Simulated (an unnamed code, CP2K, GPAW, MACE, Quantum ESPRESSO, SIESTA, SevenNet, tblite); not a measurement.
**A faulty CP2K run on generalised stacking fault on (110) of BePd (80 atoms)**

Program: CP2K 2026.2, a calculation on a cell of 40 Be and 40 Pd, 11.1 Å³ an atom.

Input file input.inp:

```
&GLOBAL
  PROJECT cell
  RUN_TYPE ENERGY_FORCE
  PRINT_LEVEL LOW
&END GLOBAL
&FORCE_EVAL
  METHOD QS
  STRESS_TENSOR ANALYTICAL
  &DFT
    BASIS_SET_FILE_NAME BASIS_MOLOPT
    POTENTIAL_FILE_NAME GTH_POTENTIALS
    &MGRID
      CUTOFF 600
      REL_CUTOFF 50
      NGRIDS 5
    &END MGRID
    &QS
      EPS_DEFAULT 1.0E-12
    &END QS
    &SCF
      SCF_GUESS ATOMIC
      EPS_SCF 1.0E-06
      MAX_SCF 50
      &DIAGONALIZATION
        ALGORITHM STANDARD
      &END DIAGONALIZATION
      &SMEAR ON
        METHOD FERMI_DIRAC
        ELECTRONIC_TEMPERATURE [K] 580
      &END SMEAR
      &MIXING
        METHOD BROYDEN_MIXING
        ALPHA 0.15
        NBROYDEN 8
      &END MIXING
      &PRINT
        &RESTART OFF
        &END RESTART
      &END PRINT
    &END SCF
    &XC
      &XC_FUNCTIONAL PBE
      &END XC_FUNCTIONAL
    &END XC
    &PRINT
      &MULLIKEN ON
      &END MULLIKEN
      &HIRSHFELD ON
        SHAPE_FUNCTION DENSITY
      &END HIRSHFELD
      &MO ON
        EIGENVALUES T
        OCCUPATION_NUMBERS T
        MO_INDEX_RANGE 429 440
        &EACH
          QS_SCF 0
        &END EACH
        ADD_LAST NUMERIC
      &END MO
    &END PRINT
  &END DFT
  &SUBSYS
    &CELL
      A 5.62600 0.00000 0.00000
      B 0.00000 7.95637 0.00000
      C 0.23444 0.00000 19.89091
    &END CELL
    &TOPOLOGY
      COORD_FILE_NAME structure.xyz
      COORD_FILE_FORMAT XYZ
    &END TOPOLOGY
    &KIND Be
      BASIS_SET DZVP-MOLOPT-SR-GTH-q4
      POTENTIAL GTH-PBE-q4
    &END KIND
    &KIND Pd
      BASIS_SET DZVP-MOLOPT-SR-GTH-q18
      POTENTIAL GTH-PBE-q18
    &END KIND
  &END SUBSYS
  &PRINT
    &FORCES ON
    &END FORCES
    &STRESS_TENSOR ON
    &END STRESS_TENSOR
  &END PRINT
&END FORCE_EVAL
```

Input file structure.xyz:

```xyz
80

Be 5.65624 0.01281 19.85471
Pd 1.40723 0.00127 1.98591
Be 2.54888 7.90418 0.00139
Pd 4.23693 0.00987 1.95110
Be 5.62492 4.02887 19.85172
Pd 1.40081 4.02998 1.95170
Be 2.84445 3.96339 19.89031
Pd 4.23422 3.94572 1.92206
Be 5.62857 2.01487 2.00361
Pd 1.39918 1.96833 3.96645
[... 66 atom lines left out ...]
Be 5.64729 5.96044 17.91157
Pd 1.40794 5.95335 19.88355
Be 2.80017 5.96974 17.89068
Pd 4.24726 5.96783 19.85411
```

The run is started by

```sh
OMP_NUM_THREADS=1 mpirun -np 4 cp2k.psmp -i input.inp > output.txt
```

The log of the run:

```text
CP2K| version string:                                       CP2K version 2026.2
 CP2K| Input file name                                                 input.inp
 GLOBAL| Basis set file name                                        BASIS_MOLOPT
 GLOBAL| Potential file name                                      GTH_POTENTIALS
 GLOBAL| Run type                                                   ENERGY_FORCE
 GLOBAL| Total number of message passing processes                             4
 GLOBAL| Number of threads for this process                                    1
 *   ___                                                                       *
 *  /   \                                                                      *
 * [ABORT]                                                                     *
 *  \___/             Extra MOs (ADDED_MOS) are required for smearing          *
 *    |                                                                        *
 *  O/|                                                                        *
 * /| |                                                                        *
```

The job ended after 0.76 s (4 MPI ranks of Arm Neoverse V1, shared host; peak memory 0.6 GiB).

Banners, paths, timers and routine set-up lines are dropped from the logs unmarked, and long logs keep their key lines alone; longer cuts are marked.

Q: Find the fault and mend it.

Smearing without added orbitals: added orbitals 0. Mend: give ADDED_MOS, enough empty orbitals to hold the smearing.

The program stopped at the start.

[Also dropped from logs without a mark: logging warnings of Python, and SIESTA's first energy breakdown and zero terms.]

[Logs are printed without paths, hosts, clocks, repeated set-up lines and the standing remarks that a program may print on its own settings, such as how far it seeks lower states.]

[Hosts, paths, dates, database ids (printed as entryN), source tags and the programs' standing remarks are cut or masked in the printed files.]

[This study's Quantum ESPRESSO runs used version 7.5.]
